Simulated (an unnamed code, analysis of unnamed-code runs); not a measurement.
# Migration in Be2C (Fm-3m): V_Be hop (3.1 Å), charge −1, part 2 of 4

Wanted: path and barrier of a jump of Be in Be2C (Fm-3m) at charge −1. The case: V_Be hop (3.1 Å), in a cell of 48 host atoms with 1 Be taken out.

unnamed code; plane-wave PAW DFT, PBE; nudged elastic band between two relaxed defect structures at fixed charge in a uniform background.

So far: Set-up; Relaxation of the start point, charge −1; Relaxation of the end point, charge −1.

## (4) Nudged elastic band, charge −1

3 movable images are laid between the ends on straight lines. Each image feels the true force across the path and a spring force along it. The highest image is set to climb to the top of the path.

This step: plane-wave PAW DFT, PBE; nudged elastic band between two relaxed defect structures at fixed charge in a uniform background.

qm1_M1.neb/input.yaml reads:

```yaml
crystal:
  lattice:
    - [-4.32839412, 4.32839412, 4.32839412]
    - [4.32839412, -4.32839412, 4.32839412]
    - [4.32839412, 4.32839412, -4.32839412]
  atoms:
    - { symbol: Be, position: [0.00493809, 0.00190646, 0.25709444] }
    - { symbol: Be, position: [0.00502896, 0.25480882, 0.0043117] }
    - { symbol: Be, position: [-0.0029169, 0.49966598, 0.74659289] }
    - { symbol: Be, position: [-0.00293077, 0.74461641, 0.50204001] }
    - { symbol: Be, position: [0.24988931, -0.00021389, 0.00184399] }
    - { symbol: Be, position: [0.24989209, 0.24685473, 0.74658939] }
    - { symbol: Be, position: [0.24989161, 0.74451985, 0.24916412] }
    - { symbol: Be, position: [0.50270711, -0.00256764, 0.75485937] }
    - { symbol: Be, position: [0.49484036, 0.24685502, 0.50204577] }
    - { symbol: Be, position: [0.49474776, 0.49966743, 0.2491704] }
    - { symbol: Be, position: [0.50269017, 0.7524737, -0.00060247] }
    - { symbol: Be, position: [0.74975431, -0.00047514, 0.501715] }
    - { symbol: Be, position: [0.75212495, 0.25470454, 0.25708319] }
    - { symbol: Be, position: [0.75002775, 0.49966104, 0.00185131] }
    - { symbol: Be, position: [0.74765242, 0.75246916, 0.75484674] }
    - { symbol: Be, position: [0.00016024, -0.00030144, 0.74870452] }
    - { symbol: Be, position: [0.01943002, 0.26921871, 0.49837299] }
    - { symbol: Be, position: [0.01606984, 0.49967355, 0.26482481] }
    - { symbol: Be, position: [-0.00036045, 0.74939761, -0.00156789] }
    - { symbol: Be, position: [0.24988869, -0.00412815, 0.49836823] }
    - { symbol: Be, position: [0.2498912, 0.26584658, 0.26481931] }
    - { symbol: Be, position: [0.2498924, 0.49967112, -0.00588959] }
    - { symbol: Be, position: [0.2498873, 0.73012103, 0.72881029] }
    - { symbol: Be, position: [0.50013935, -0.00035101, 0.24868467] }
    - { symbol: Be, position: [0.49962032, 0.24942609, -0.00156578] }
    - { symbol: Be, position: [0.48034079, 0.49967225, 0.72882552] }
    - { symbol: Be, position: [0.48369646, 0.73348129, 0.49863962] }
    - { symbol: Be, position: [0.75368158, 0.00345966, 0.00215909] }
    - { symbol: Be, position: [0.74991276, 0.24993333, 0.74869639] }
    - { symbol: Be, position: [0.74609323, 0.49966556, 0.49836464] }
    - { symbol: Be, position: [0.7498629, 0.7499099, 0.24867052] }
    - { symbol: C, position: [0.00181052, 0.00231612, 0.00327226] }
    - { symbol: C, position: [0.00088981, 0.25066664, 0.74910104] }
    - { symbol: C, position: [-0.01414695, 0.49966396, 0.50039001] }
    - { symbol: C, position: [0.00061547, 0.74773876, 0.25134908] }
    - { symbol: C, position: [0.24989038, -0.00297566, 0.74851869] }
    - { symbol: C, position: [0.24988861, 0.23563383, 0.50039369] }
    - { symbol: C, position: [0.24988933, 0.49966846, 0.23593445] }
    - { symbol: C, position: [0.24989087, 0.74866012, -0.00190294] }
    - { symbol: C, position: [0.49915872, -0.00298801, 0.50062228] }
    - { symbol: C, position: [0.49796514, 0.25038974, 0.25134451] }
    - { symbol: C, position: [0.49888945, 0.49966346, -0.00190277] }
    - { symbol: C, position: [0.51391562, 0.76369912, 0.76442579] }
    - { symbol: C, position: [0.75251402, 0.00229009, 0.2511493] }
    - { symbol: C, position: [0.75254323, 0.251588, 0.00326978] }
    - { symbol: C, position: [0.74726183, 0.49966028, 0.74852668] }
    - { symbol: C, position: [0.74723342, 0.74893449, 0.50061624] }
total_charge: -1
basis:
  ecutwfc: 420
  xc_grid: 2
hamiltonian:
  xc: pbe
kpoints:
  mp_grid: { grid: [1, 1, 1] }
magnetization:
  spin_polarized: true
  initial_magnetization: 1
  spin_locking: { lock_magnetization: hard }
scf:
  occupations: { method: fixed }
  max_iter: 80
output:
  forces: true
neb:
  images: 3
  f_tol: 0.03
  climbing: true
  initial_path: linear
  max_iterations: 45
  order_check: false
  final_atoms:
    - { symbol: Be, position: [-0.0012709, -0.00422825, 0.2438438] }
    - { symbol: Be, position: [0.25155186, 0.50140267, 0.49666718] }
[... 4 atom lines left out ...]
    - { symbol: Be, position: [0.25154429, 0.74637195, 0.25212199] }
[... 2 atom lines left out ...]
    - { symbol: Be, position: [0.49649309, 0.50138788, 0.25211532] }
[... 6 atom lines left out ...]
    - { symbol: Be, position: [-0.00129948, 0.24858492, 0.49137079] }
    - { symbol: Be, position: [-0.00127153, 0.47907984, 0.22605646] }
[... 2 atom lines left out ...]
    - { symbol: Be, position: [0.22913861, 0.2485955, 0.22600423] }
[... 5 atom lines left out ...]
    - { symbol: Be, position: [0.5025012, 0.75239981, 0.49943688] }
[... 4 atom lines left out ...]
    - { symbol: C, position: [-0.00127267, -0.015446, -0.00235178] }
[... 1 atom line left out ...]
    - { symbol: C, position: [-0.00128048, 0.4975871, 0.49536636] }
[... 2 atom lines left out ...]
    - { symbol: C, position: [0.24771188, 0.24858592, 0.49535816] }
    - { symbol: C, position: [0.26275928, 0.51263378, 0.26167658] }
[... 6 atom lines left out ...]
    - { symbol: C, position: [0.73469736, 0.24859072, -0.00235897] }
[... 1 atom line left out ...]
    - { symbol: C, position: [0.75063587, 0.75125381, 0.50053026] }
```

On the command line:

```console
$ dft run input.yaml --threads 4 --pin off --max-ram 7536MiB --backend cpu --events-out ev --progress --plain --runs-dir out
```

Numbers of over 12 decimals in the logs are rounded to 6 here.

The log of the run:

```text
[...]
Warning: neb: disabling space-group detection — the band's intermediate images generally break the endpoint symmetry, so no spatial operation reduces the k-mesh or symmetrises the density, except that a semilocal band can use its path's symmetry ahead of [...]
[...]
parallel-image band execution: 3 concurrent image workers
NEB image 0
Crystal: 47 atoms, lattice volume = 324.370 Å³
Basis set: ecut = 420 eV, 6363 PW (Γ), exchange–correlation on 108×108×108 points (8 copies of the dense FFT grid, shifted against one another)
Bands: 111, of which v1, the nominal top of the filled ones, is band 64 counted from 1 (63 counted from 0)
Symmetry: 1 space group operations
k-points: 1
[...]
Starting moments: Σ|m| = 1 μB on 47 of 47 sites
[...]
SCF iter   1: F=—  HF=-6901.421335 eV  |F-HF|=—  |Δ(HF+E_count)|=         —  Δρ=5.26e-2 (↑5.26e-2 ↓4.94e-2)  dr2=4.49e1  dr2_m=3.12e-2  M=1.000 μB ∫|m|=1.002 μB  β_m=0.30  ethr=3.10e-3  ⟨swp⟩=4.0  Hψ=858  notcnv=0  defer=88
[...]
SCF iter  10: F=-6887.411410 eV  HF=-6887.411410 eV  |F-HF|=2.73e-11  |Δ(HF+E_count)|=   6.02e-9  Δρ=2.81e-7 (↑2.71e-7 ↓2.81e-7)  dr2=6.74e-10  dr2_m=8.38e-11  M=1.000 μB ∫|m|=1.179 μB  ethr=7.72e-12  ⟨swp⟩=1.0  Hψ=492  notcnv=0
SCF 1 converged in 10 iterations: F = -6887.411410 eV  dr2 = 6.74e-10
[...]
NSCF: frozen V_eff on 1 k-points
NEB image 4
SCF iter   1: F=—  HF=-6901.421658 eV  |F-HF|=—  |Δ(HF+E_count)|=         —  Δρ=5.26e-2 (↑5.26e-2 ↓4.94e-2)  dr2=4.49e1  dr2_m=3.12e-2  M=1.000 μB ∫|m|=1.002 μB  β_m=0.30  ethr=3.10e-3  ⟨swp⟩=4.0  Hψ=852  notcnv=0  defer=88
[...]
SCF iter  10: F=-6887.411400 eV  HF=-6887.411400 eV  |F-HF|=2.58e-10  |Δ(HF+E_count)|=   9.38e-9  Δρ=2.70e-7 (↑2.50e-7 ↓2.70e-7)  dr2=4.58e-10  dr2_m=7.41e-11  M=1.000 μB ∫|m|=1.179 μB  ethr=5.08e-12  ⟨swp⟩=1.0  Hψ=492  notcnv=0
SCF 2 converged in 10 iterations: F = -6887.411400 eV  dr2 = 4.58e-10
[...]
NEB end point (image 0): max|allowed force component| = 1.549e-3 eV/Å (the criterion of neb.relax_end_points is 1.000e-2)
NEB end point (image 4): max|allowed force component| = 3.966e-3 eV/Å (the criterion of neb.relax_end_points is 1.000e-2)
NEB image 1
SCF iter   1: F=—  HF=-6897.550452 eV  |F-HF|=—  |Δ(HF+E_count)|=         —  Δρ=5.41e-2 (↑5.41e-2 ↓5.12e-2)  dr2=4.70e1  dr2_m=3.57e-2  M=1.000 μB ∫|m|=1.002 μB  β_m=0.30  ethr=3.10e-3  ⟨swp⟩=5.0  Hψ=858  notcnv=0  defer=88
[...]
SCF iter  11: F=-6882.561411 eV  HF=-6882.561411 eV  |F-HF|=5.18e-11  |Δ(HF+E_count)|=   3.88e-9  Δρ=2.08e-7 (↑2.08e-7 ↓1.89e-7)  dr2=4.19e-10  dr2_m=4.04e-11  M=1.000 μB ∫|m|=1.176 μB  ethr=2.40e-12  ⟨swp⟩=1.0  Hψ=493  notcnv=0
SCF 3 converged in 11 iterations: F = -6882.561411 eV  dr2 = 4.19e-10
NEB image 2
SCF iter   1: F=—  HF=-6890.513418 eV  |F-HF|=—  |Δ(HF+E_count)|=         —  Δρ=5.71e-2 (↑5.71e-2 ↓5.44e-2)  dr2=5.13e1  dr2_m=3.34e-2  M=1.000 μB ∫|m|=1.002 μB  β_m=0.30  ethr=3.10e-3  ⟨swp⟩=5.0  Hψ=864  notcnv=0  defer=88
[...]
SCF iter  12: F=-6873.837187 eV  HF=-6873.837187 eV  |F-HF|=1.86e-10  |Δ(HF+E_count)|=   1.68e-9  Δρ=2.36e-7 (↑2.36e-7 ↓2.09e-7)  dr2=8.99e-11  dr2_m=1.32e-10  M=1.000 μB ∫|m|=1.192 μB  ethr=1.00e-12  ⟨swp⟩=1.0  Hψ=494  notcnv=0
SCF 4 converged in 12 iterations: F = -6873.837187 eV  dr2 = 8.99e-11
NEB image 3
SCF iter   1: F=—  HF=-6897.753901 eV  |F-HF|=—  |Δ(HF+E_count)|=         —  Δρ=5.40e-2 (↑5.40e-2 ↓5.11e-2)  dr2=4.69e1  dr2_m=3.39e-2  M=1.000 μB ∫|m|=1.002 μB  β_m=0.30  ethr=3.10e-3  ⟨swp⟩=4.0  Hψ=854  notcnv=0  defer=88
[...]
SCF iter  12: F=-6882.827065 eV  HF=-6882.827065 eV  |F-HF|=1.62e-10  |Δ(HF+E_count)|=  4.06e-10  Δρ=1.64e-7 (↑1.23e-7 ↓1.64e-7)  dr2=2.48e-10  dr2_m=1.44e-11  M=1.000 μB ∫|m|=1.177 μB  ethr=1.00e-12  ⟨swp⟩=1.0  Hψ=493  notcnv=0
SCF 5 converged in 12 iterations: F = -6882.827065 eV  dr2 = 2.48e-10
NEB iter   1: max|band force component| = 3.407e1 eV/Å  barrier→ = 13.5742 eV  barrier← = 13.5742 eV  Δτ_max = 0.1967 Å  (55 SCF iters)
  M     (μB):  +1.0000  +1.0000  +1.0000  +1.0000  +1.0000
  M_abs (μB):   1.1809   1.1774   1.1936   1.1794   1.1809
NEB image 1
[...]
Starting moments: Σ|m| = 1 μB on 47 of 47 sites; this step starts from the density that it was given
[...]
iter 1 solved again at ethr=3.65e-4 eV; its pass at ethr=3.10e-3 eV (dr2=4.63e-1 eV) is discarded
[...]
SCF iter   8: F=-6884.648443 eV  HF=-6884.648443 eV  |F-HF|=7.32e-10  |Δ(HF+E_count)|=   2.78e-8  Δρ=5.26e-7 (↑5.26e-7 ↓4.57e-7)  dr2=3.32e-9  dr2_m=1.50e-10  M=1.000 μB ∫|m|=1.170 μB  ethr=3.89e-11  ⟨swp⟩=1.0  Hψ=492  notcnv=0
SCF 6 converged in 8 iterations: F = -6884.648443 eV  dr2 = 3.32e-9
NEB image 2
[...]
SCF iter   9: F=-6880.748721 eV  HF=-6880.748721 eV  |F-HF|=5.82e-10  |Δ(HF+E_count)|=   2.14e-9  Δρ=3.40e-7 (↑3.40e-7 ↓2.81e-7)  dr2=1.44e-9  dr2_m=2.56e-11  M=1.000 μB ∫|m|=1.197 μB  ethr=1.32e-11  ⟨swp⟩=1.0  Hψ=483  notcnv=0
SCF 7 converged in 9 iterations: F = -6880.748721 eV  dr2 = 1.44e-9
NEB image 3
[...]
SCF iter   9: F=-6884.795629 eV  HF=-6884.795629 eV  |F-HF|=1.62e-10  |Δ(HF+E_count)|=  5.00e-10  Δρ=2.76e-7 (↑1.94e-7 ↓2.76e-7)  dr2=5.49e-10  dr2_m=5.02e-11  M=1.000 μB ∫|m|=1.174 μB  ethr=5.56e-12  ⟨swp⟩=1.0  Hψ=482  notcnv=0
SCF 8 converged in 9 iterations: F = -6884.795629 eV  dr2 = 5.49e-10
NEB iter   2: max|band force component| = 1.265e1 eV/Å  barrier→ = 6.6627 eV  barrier← = 6.6627 eV  Δτ_max = 0.1925 Å  (26 SCF iters)
  M     (μB):  +1.0000  +1.0000  +1.0000  +1.0000  +1.0000
  M_abs (μB):   1.1809   1.1716   1.1989   1.1760   1.1809
NEB image 1
[...]
SCF iter   9: F=-6885.667686 eV  HF=-6885.667686 eV  |F-HF|=2.12e-10  |Δ(HF+E_count)|=  2.63e-10  Δρ=2.28e-7 (↑2.08e-7 ↓2.28e-7)  dr2=4.99e-10  dr2_m=4.59e-11  M=1.000 μB ∫|m|=1.165 μB  ethr=4.67e-12  ⟨swp⟩=1.0  Hψ=488  notcnv=0
SCF 9 converged in 9 iterations: F = -6885.667686 eV  dr2 = 4.99e-10
NEB image 2
[...]
SCF iter   8: F=-6883.445942 eV  HF=-6883.445942 eV  |F-HF|=7.92e-10  |Δ(HF+E_count)|=   4.23e-8  Δρ=4.76e-7 (↑4.43e-7 ↓4.76e-7)  dr2=2.92e-9  dr2_m=8.42e-11  M=1.000 μB ∫|m|=1.202 μB  ethr=4.24e-11  ⟨swp⟩=1.5  Hψ=483  notcnv=0
SCF 10 converged in 8 iterations: F = -6883.445942 eV  dr2 = 2.92e-9
NEB image 3
[...]
NEB iter  10: max|band force component| = 1.388e-2 eV/Å  barrier→ = 2.8966 eV  barrier← = 2.8965 eV  CI = image 2  Δτ_max = 0.0000 Å  (19 SCF iters)
  M     (μB):  +1.0000  +1.0000  +1.0000  +1.0000  +1.0000
  M_abs (μB):   1.1809   1.1687   1.2034   1.1687   1.1809
NEB image 0, for a test of the images' electronic states
iteration 10: the least curvature of the free energy that was read at this close is 0.581 (0.795 in the run's own bands): not negative
NEB image 2, for a test of the images' electronic states
[...]
NEB image 4, for a test of the images' electronic states
[...]
NEB image 0, for a test of the images' electronic states
[...]
SCF iter   9: F=-6887.411410 eV  HF=-6887.411410 eV  |F-HF|=1.09e-10  |Δ(HF+E_count)|=   6.74e-9  Δρ=3.18e-7 (↑2.33e-7 ↓3.18e-7)  dr2=8.41e-10  dr2_m=4.57e-11  M=1.000 μB ∫|m|=1.179 μB  ethr=6.32e-12  ⟨swp⟩=1.0  Hψ=492  notcnv=0
SCF 33 converged in 9 iterations: F = -6887.411410 eV  dr2 = 8.41e-10
NEB image 2, for a test of the images' electronic states
[...]
SCF iter  10: F=-6884.514851 eV  HF=-6884.514851 eV  |F-HF|=1.40e-10  |Δ(HF+E_count)|=  6.09e-10  Δρ=1.94e-7 (↑1.57e-7 ↓1.94e-7)  dr2=3.32e-10  dr2_m=2.61e-11  M=1.000 μB ∫|m|=1.202 μB  ethr=2.87e-12  ⟨swp⟩=1.0  Hψ=491  notcnv=0
SCF 34 converged in 10 iterations: F = -6884.514851 eV  dr2 = 3.32e-10
NEB image 2, for a test of the images' electronic states
[...]
SCF iter  10: F=-6884.514851 eV  HF=-6884.514851 eV  |F-HF|=1.11e-10  |Δ(HF+E_count)|=  5.00e-10  Δρ=1.89e-7 (↑1.54e-7 ↓1.89e-7)  dr2=3.06e-10  dr2_m=2.60e-11  M=1.000 μB ∫|m|=1.202 μB  ethr=2.99e-12  ⟨swp⟩=1.0  Hψ=491  notcnv=0
SCF 35 converged in 10 iterations: F = -6884.514851 eV  dr2 = 3.06e-10
NEB image 4, for a test of the images' electronic states
[...]
SCF iter  10: F=-6887.411400 eV  HF=-6887.411400 eV  |F-HF|=1.77e-10  |Δ(HF+E_count)|=  1.24e-10  Δρ=2.18e-7 (↑1.50e-7 ↓2.18e-7)  dr2=3.32e-10  dr2_m=3.73e-11  M=1.000 μB ∫|m|=1.179 μB  ethr=3.57e-12  ⟨swp⟩=1.0  Hψ=492  notcnv=0
SCF 36 converged in 10 iterations: F = -6887.411400 eV  dr2 = 3.32e-10
SCF converged after 7 iterations
[...]
Magnetization: 1.0000 μB (64.0000 up, 63.0000 down)
Absolute magnetization: 1.2034 μB (∫|ρ↑−ρ↓|, with the PAW one-centre terms)
[...]
Per-site moments (μB) at R_I (Å): [(-3.370869226605655e-5, 0.748795), (-0.00204412, 0.742563), (-0.00023224, 0.753227), [... 44 left out ...]
Free energy (F): -6884.514851 eV
[...]
Internal energy: -6884.514851 eV  (E = F + TS)
E sigma→0 (E₀):  -6884.514851 eV
Fermi energy:    9.440539 (↑ 9.440539, ↓ 9.374881) eV
[...]
--- Forces (eV/Å), atoms counted from 1 ---
  atom   1  Be     0.00517106     0.00127487    -0.00296710
  atom   2  Be     0.00755556     0.00744846     0.00033029
  [... 14 atoms left out ...]
  atom  17  Be    -0.00876938    -0.00874892     0.00487139
  atom  18  Be     0.00095346    -0.01335930     0.00214442
  [... 2 atoms left out ...]
  atom  21  Be    -0.01334074     0.00091633     0.00221788
  [... 5 atoms left out ...]
  atom  27  Be    -0.01033547    -0.01034547     0.00202498
  [... 4 atoms left out ...]
  atom  32  C     -0.00175551     0.01052778     0.00012861
  [... 1 atom left out ...]
  atom  34  C      0.01262299    -0.00714078     0.00145219
  [... 2 atoms left out ...]
  atom  37  C     -0.00713476     0.01267755     0.00143251
  atom  38  C      0.00034721     0.00041397    -0.00009274
  [... 6 atoms left out ...]
  atom  45  C      0.01053579    -0.00166531     0.00014868
  [... 2 atoms left out ...]
  max |Σ_I F_I| component: 2.30e-6 eV/Å
--- Band table (eV) ---
[...]
this run last wrote the band of iteration 10 to <dir>
--- NEB band (5 images, 10 band iterations, 256 SCF iterations, 39 more in tests of the images' electronic states and relaxations of end points) ---
  forward barrier  = 2.896559 eV
  backward barrier = 2.896549 eV
  climbing image's point = of an order that was not read
  energies are F+E_penalty+E_count in eV, relative to image 0
  image     s (Å)  Δ vs image 0  max|band force component| (eV/Å)     M (μB)  M_abs (μB)
      0    0.0000      0.000000                                 —    +1.0000      1.1809
      1    0.9098      1.536078                          4.124e-3    +1.0000      1.1687
  *   2    1.8195      2.896559                          1.388e-2    +1.0000      1.2034
      3    2.7436      1.493650                          6.203e-3    +1.0000      1.1687
      4    3.6680      0.000010                                 —    +1.0000      1.1809
  climbing-image geometry (image 2):
  cell:  # Å, volume = 324.3698 Å³
    - [-4.32839412, 4.32839412, 4.32839412]
    - [4.32839412, -4.32839412, 4.32839412]
    - [4.32839412, 4.32839412, -4.32839412]
  atoms:
    - { symbol: Be, position: [0.001284, -0.005693, 0.248489] }
    - { symbol: Be, position: [0.045641, 0.295463, 0.248869] }
    - { symbol: Be, position: [-0.001838, 0.496835, 0.742952] }
    - { symbol: Be, position: [-0.001427, 0.754063, 0.505508] }
    - { symbol: Be, position: [0.247289, -0.008456, -0.008305] }
    - { symbol: Be, position: [0.247009, 0.247988, 0.742952] }
    - { symbol: Be, position: [0.255235, 0.744948, 0.248493] }
    - { symbol: Be, position: [0.503765, 0.002395, 0.754083] }
    - { symbol: Be, position: [0.504239, 0.248399, 0.505509] }
    - { symbol: Be, position: [0.495121, 0.505060, 0.248492] }
    - { symbol: Be, position: [0.497909, 0.747735, -0.005259] }
    - { symbol: Be, position: [0.751732, 0.001557, 0.502376] }
    - { symbol: Be, position: [0.744483, 0.251111, 0.248489] }
    - { symbol: Be, position: [0.741718, 0.497114, -0.008305] }
    - { symbol: Be, position: [0.752569, 0.753592, 0.754083] }
    - { symbol: Be, position: [0.004328, 0.024466, 0.770097] }
    - { symbol: Be, position: [0.012251, 0.262077, 0.503788] }
    - { symbol: Be, position: [0.002514, 0.523157, 0.249069] }
    - { symbol: Be, position: [0.002910, 0.750467, -0.000612] }
    - { symbol: Be, position: [0.252234, -0.000170, 0.498091] }
    - { symbol: Be, position: [0.273334, 0.252338, 0.249070] }
    - { symbol: Be, position: [0.235669, 0.485495, -0.006915] }
    - { symbol: Be, position: [0.253338, 0.733123, 0.727777] }
    - { symbol: Be, position: [0.501844, -0.001432, 0.248779] }
    - { symbol: Be, position: [0.500641, 0.252736, -0.000612] }
    - { symbol: Be, position: [0.483298, 0.503164, 0.727777] }
    - { symbol: Be, position: [0.491386, 0.741212, 0.504512] }
    - { symbol: Be, position: [0.757452, 0.007279, -0.005980] }
    - { symbol: Be, position: [0.774641, 0.254153, 0.770098] }
    - { symbol: Be, position: [0.750004, 0.502060, 0.498092] }
    - { symbol: Be, position: [0.748742, 0.751670, 0.248780] }
    - { symbol: C, position: [0.005937, -0.001983, 0.007709] }
    - { symbol: C, position: [0.002288, 0.252114, 0.734705] }
    - { symbol: C, position: [-0.010885, 0.496586, 0.489435] }
    - { symbol: C, position: [-2.371535966105842e-5, 0.751802, 0.248666] }
    - { symbol: C, position: [0.252235, 0.002049, 0.748678] }
    - { symbol: C, position: [0.246759, 0.238941, 0.489434] }
    - { symbol: C, position: [0.253480, 0.503306, 0.248656] }
    - { symbol: C, position: [0.248236, 0.745187, -0.004339] }
    - { symbol: C, position: [0.501131, -0.001950, 0.501461] }
    - { symbol: C, position: [0.501977, 0.249803, 0.248666] }
    - { symbol: C, position: [0.495361, 0.498063, -0.004339] }
    - { symbol: C, position: [0.516295, 0.766121, 0.762663] }
    - { symbol: C, position: [0.751572, 0.001398, 0.248691] }
    - { symbol: C, position: [0.748189, 0.255762, 0.007706] }
    - { symbol: C, position: [0.752223, 0.502062, 0.748678] }
    - { symbol: C, position: [0.748224, 0.750957, 0.501461] }
```

Wall time 2.1 min (4 threads of Arm Neoverse V1, shared host); peak memory 1.1 GiB; 6.4 min of CPU time.

Reading the cycles: dr2 is the Hartree energy of the density residual (eV), the measure of convergence; HF is the Harris–Foulkes estimate of the energy, which meets the free energy F at convergence.

Images along the path:

```tsv
image	path (Å)	energy (eV)	Be2: x, y, z (Å)
0	0.000	0.0000	1.100, -1.062, 1.106
1	0.910	1.5361	1.585, -0.577, 0.689
2	1.819	2.8966	2.159, -0.004, 0.399
3	2.744	1.4936	2.741, 0.578, 0.699
4	3.668	0.0000	3.231, 1.068, 1.109
```

Numbers from this step:

- free energy: -6884.5149 eV
- total moment: 1 μB
- integral of the absolute spin density: 1.203 μB
- spin contamination: 0.001309
- barrier forward: 2.897 eV
- barrier backward: 2.897 eV
- end less start: 1.03e-5 eV
- hop length: 3.014 Å

Track of the atom that was set to move:

```tsv
image	x (Å)	y (Å)	z (Å)	nearest neighbour	distance (Å)
0	1.1	-1.062	1.106	C	1.805
1	1.585	-0.577	0.689	C	1.702
2	2.159	-0.004	0.399	C	1.8
3	2.741	0.578	0.699	C	1.702
4	3.231	1.068	1.109	C	1.82
```

The band met its tolerance of 0.03 eV/Å after 10 iterations, with image 2 on top (the start counts as 0). Be2, which moves farthest between the ends, has 4 C at 1.81 to 1.89 Å nearest at the start and 1 C at 1.80 Å and 2 Be at 1.84 Å at the top.

[end of part 2 of 4]

[Logs are printed without paths, hosts, clocks, repeated set-up lines and the standing remarks that a program may print on its own settings, such as how far it seeks lower states.]

[Hosts, paths, dates, database ids (printed as entryN), source tags and the programs' standing remarks are cut or masked in the printed files.]
